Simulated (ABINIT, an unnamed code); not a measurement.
# ZnSiAs2 (I-42d): one start, several treatments of the self-energy, part 2 of 2

Wanted: the gap of ZnSiAs2 (I-42d) under several approximations, with cost.

ABINIT 10.8.3; LDA and many-body steps on it, plane waves. Known limits of the many-body steps: not at the basis limit; mesh may overstate the screening; no spin-orbit coupling; coarse k mesh.

So far. Step 4 (G0W0, Godby-Needs plasmon pole): The gap on the mesh goes from 0.93 eV to 1.13 eV, a correction of +0.20 eV. Step 5 (G0W0, Engel-Farid plasmon pole): Against G0W0 in ABINIT (2×2×2 mesh, 183 bands, screening to 114.3 eV, Godby-Needs plasmon pole), the gap moves by +0.008 eV.

**6. G0W0, Hybertsen-Louie plasmon pole**

Level of this step: G0W0 on LDA, plane waves, norm-conserving pseudopotentials (ABINIT).

run.abi

```
acell 3*1.0 Angstrom
rprim 
  -2.803481440100 2.803481440100 5.469340040600
  2.803481440100 -2.803481440100 5.469340040600
  2.803481440100 2.803481440100 -5.469340040600
ntypat 3
znucl 30 14 33
natom 8
typat 1 1 2 2 3 3 3 3
xred 
  0.000000000000 0.000000000000 0.000000000000
  0.750000000000 0.250000000000 0.500000000000
  0.500000000000 0.500000000000 0.000000000000
  0.250000000000 0.750000000000 0.500000000000
  0.875000000000 0.862208280000 0.487208280000
  0.137791720000 0.625000000000 0.012791720000
  0.612208280000 0.125000000000 0.987208280000
  0.375000000000 0.387791720000 0.512791720000
pp_dirpath "pseudos"
pseudos "Zn.upf, Si.upf, As.upf"
ecut 44
ngkpt 2 2 2
nshiftk 1
shiftk 0 0 0
kptopt 1
chksymbreak 0
istwfk *1
occopt 1
irdwfk 1
optdriver 4
nband 183
gwcalctyp 0
ecutsigx 44
symsigma 1
nkptgw 1
kptgw 
  0.0000000000 0.0000000000 0.0000000000
bdgw 
  68 72
ecuteps 4.2
irdscr 1
ppmodel 2
indata_prefix "in"
outdata_prefix "out"
tmpdata_prefix "tmp"
gwmem 00
```

The run is started by

```
> OMP_NUM_THREADS=1 mpirun -n 16 abinit run.abi > log
```

Numbers of over 12 decimals in the logs are rounded to 6 here.

What it wrote:

```text
.Version 10.8.3 of ABINIT. v10.8.2 released Aug 2026.

 Symmetries : space group I-4 2 d (#122); Bravais tI (body-center tetrag.)
[... echo of the input left out ...]
== DATASET  1 ==================================================================
-   mpi_nproc: 16, omp_nthreads: 1 (-1 if OMP is not activated)

--- !DatasetInfo
iteration_state: {dtset: 1, }
dimensions: {natom: 8, nkpt: 4, mband: 183, nsppol: 1, nspinor: 1, nspden: 1, mpw: 16202, }
cutoff_energies: {ecut:  44.0, pawecutdg:  -1.0, }
[...]
70   5.130 -14.679 -15.537   1.346   0.877  -0.140 -14.251   0.428   5.558
       71   6.064 -14.129  -9.281  -3.662   0.879  -0.138 -13.087   1.043   7.106
       72   6.202 -10.237  -6.163  -3.630   0.883  -0.132  -9.845   0.392   6.594

== END DATASET(S) ==============================================================
================================================================================

 -outvars: echo values of variables after computation  --------
           etotal      0.0000000000E+00
            nband         183
             nkpt           4
          spgroup         122
 [... the other variables as echoed above ...]

 Calculation completed.
```

Numbers from this step:

* G0W0 gap on the points computed: 1.036 eV
* starting gap on the mesh: 0.9334 eV
* k of the valence top: 0, 0, 0
* k of the conduction bottom: 0, 0, 0
* least direct G0W0 gap on the computed points: 1.036 eV

Against G0W0 in ABINIT (2×2×2 mesh, 183 bands, screening to 114.3 eV, Godby-Needs plasmon pole), the gap moves by −0.096 eV.

**7. One-shot Hartree-Fock**

This step: one-shot Hartree-Fock on LDA, plane waves, norm-conserving pseudopotentials.

run.abi, as its differences from that of step 6:

```diff
@@ -30,4 +30,4 @@
 optdriver 4
-nband 183
-gwcalctyp 0
+nband 74
+gwcalctyp 5
 ecutsigx 44
@@ -39,5 +39,4 @@
   68 72
-ecuteps 4.2
-irdscr 1
-ppmodel 2
+ixc_sigma 40
+fftgw 31
 indata_prefix "in"
```

What it wrote:

```text
.Version 10.8.3 of ABINIT. v10.8.2 released Aug 2026.

 Symmetries : space group I-4 2 d (#122); Bravais tI (body-center tetrag.)
[... echo of the input left out ...]
== DATASET  1 ==================================================================
-   mpi_nproc: 16, omp_nthreads: 1 (-1 if OMP is not activated)

--- !DatasetInfo
iteration_state: {dtset: 1, }
dimensions: {natom: 8, nkpt: 4, mband: 74, nsppol: 1, nspinor: 1, nspden: 1, mpw: 16202, }
cutoff_energies: {ecut:  44.0, pawecutdg:  -1.0, }
[...]
70   5.130 -14.679 -15.537   0.000   1.000   0.000 -15.537  -0.858   4.272
       71   6.064 -14.129  -9.281   0.000   1.000   0.000  -9.281   4.848  10.912
       72   6.202 -10.237  -6.163   0.000   1.000   0.000  -6.163   4.074  10.276

== END DATASET(S) ==============================================================
================================================================================

 -outvars: echo values of variables after computation  --------
           etotal      0.0000000000E+00
            nband          74
             nkpt           4
          spgroup         122
 [... the other variables as echoed above ...]

 Calculation completed.
```

This step gave:

```yaml
quasiparticle_gap_on_the_points_computed: 6.004 eV
starting_gap_on_the_mesh: 0.9334 eV
k_of_the_valence_top: 0, 0, 0
k_of_the_conduction_bottom: 0, 0, 0
least_direct_quasiparticle_gap_on_the_computed_points: 6.004 eV
```

Against G0W0 in ABINIT (2×2×2 mesh, 183 bands, screening to 114.3 eV, Godby-Needs plasmon pole), the gap moves by +4.872 eV.

**8. The runs together**

```
                               run   mesh  bands  screening cutoff (eV)  DFT gap (eV)  gap on the mesh (eV)  direct (eV)  ε∞ used
    G0W0, Godby-Needs plasmon pole  2×2×2    183                  114.3         0.933                 1.132        1.132    42.50
    G0W0, Engel-Farid plasmon pole  2×2×2    183                  114.3         0.933                 1.140        1.140    42.50
G0W0, Hybertsen-Louie plasmon pole  2×2×2    183                  114.3         0.933                 1.036        1.036    42.50
             one-shot Hartree-Fock  2×2×2      -                      -         0.933                 6.004        6.004        -
```

**9. Summary of results**

```
G0W0, Godby-Needs plasmon pole     : 1.132 eV
G0W0, Engel-Farid plasmon pole     : 1.140 eV
G0W0, Hybertsen-Louie plasmon pole : 1.036 eV
one-shot Hartree-Fock              : 6.004 eV
known limits                       : not at the basis limit; mesh may overstate the screening; no spin-orbit coupling; coarse k mesh
```

In words: G0W0, Engel-Farid plasmon pole: +0.008 eV against G0W0, Godby-Needs plasmon pole. G0W0, Hybertsen-Louie plasmon pole: −0.096 eV against G0W0, Godby-Needs plasmon pole. One-shot Hartree-Fock: +4.872 eV against G0W0, Godby-Needs plasmon pole. Bare exchange alone opens the gap to 6.00 eV; against G0W0, correlation takes back 4.87 eV. Bands and cutoff are finite, so the gap is not at the basis limit. The miss can reach some tenths of an eV and take either sign; the mesh is an error of its own. In the G0W0 runs levels were corrected at 1 k point alone, so a gap called «on the mesh» is the least over those, and an edge elsewhere would be missed. The 2×2×2 mesh is coarse for this cell, which bears on the long-range parts of exchange and screening. For the LDA start: The RPA ε∞ on this mesh reaches over 25; with a narrow direct gap a coarse mesh can overstate it, and the correction is then too small. The many-body steps are scalar-relativistic: spin-orbit coupling is not in them.

[Paths, hosts, dates, memory and timing lines, banners, echoed tables and standing remarks are left out of the program output.]

[Logs are printed without paths, hosts, clocks, repeated set-up lines and the standing remarks that a program may print on its own settings, such as how far it seeks lower states.]

[Runs of the session that timed out or met a known fault of the program may be left out.]

[Hosts, paths, dates, database ids (printed as entryN), source tags and the programs' standing remarks are cut or masked in the printed files.]

[G0W0 gaps are taken among the corrected bands and points alone; a level outside them can change the order at an edge.]

[Where the unnamed code stands beside ABINIT at settings called matched, ABINIT's density can come from a denser mesh and the files from another edition; pairs whose starting gaps differed by over 0.03 eV were left out, so agreement reads better than it is.]
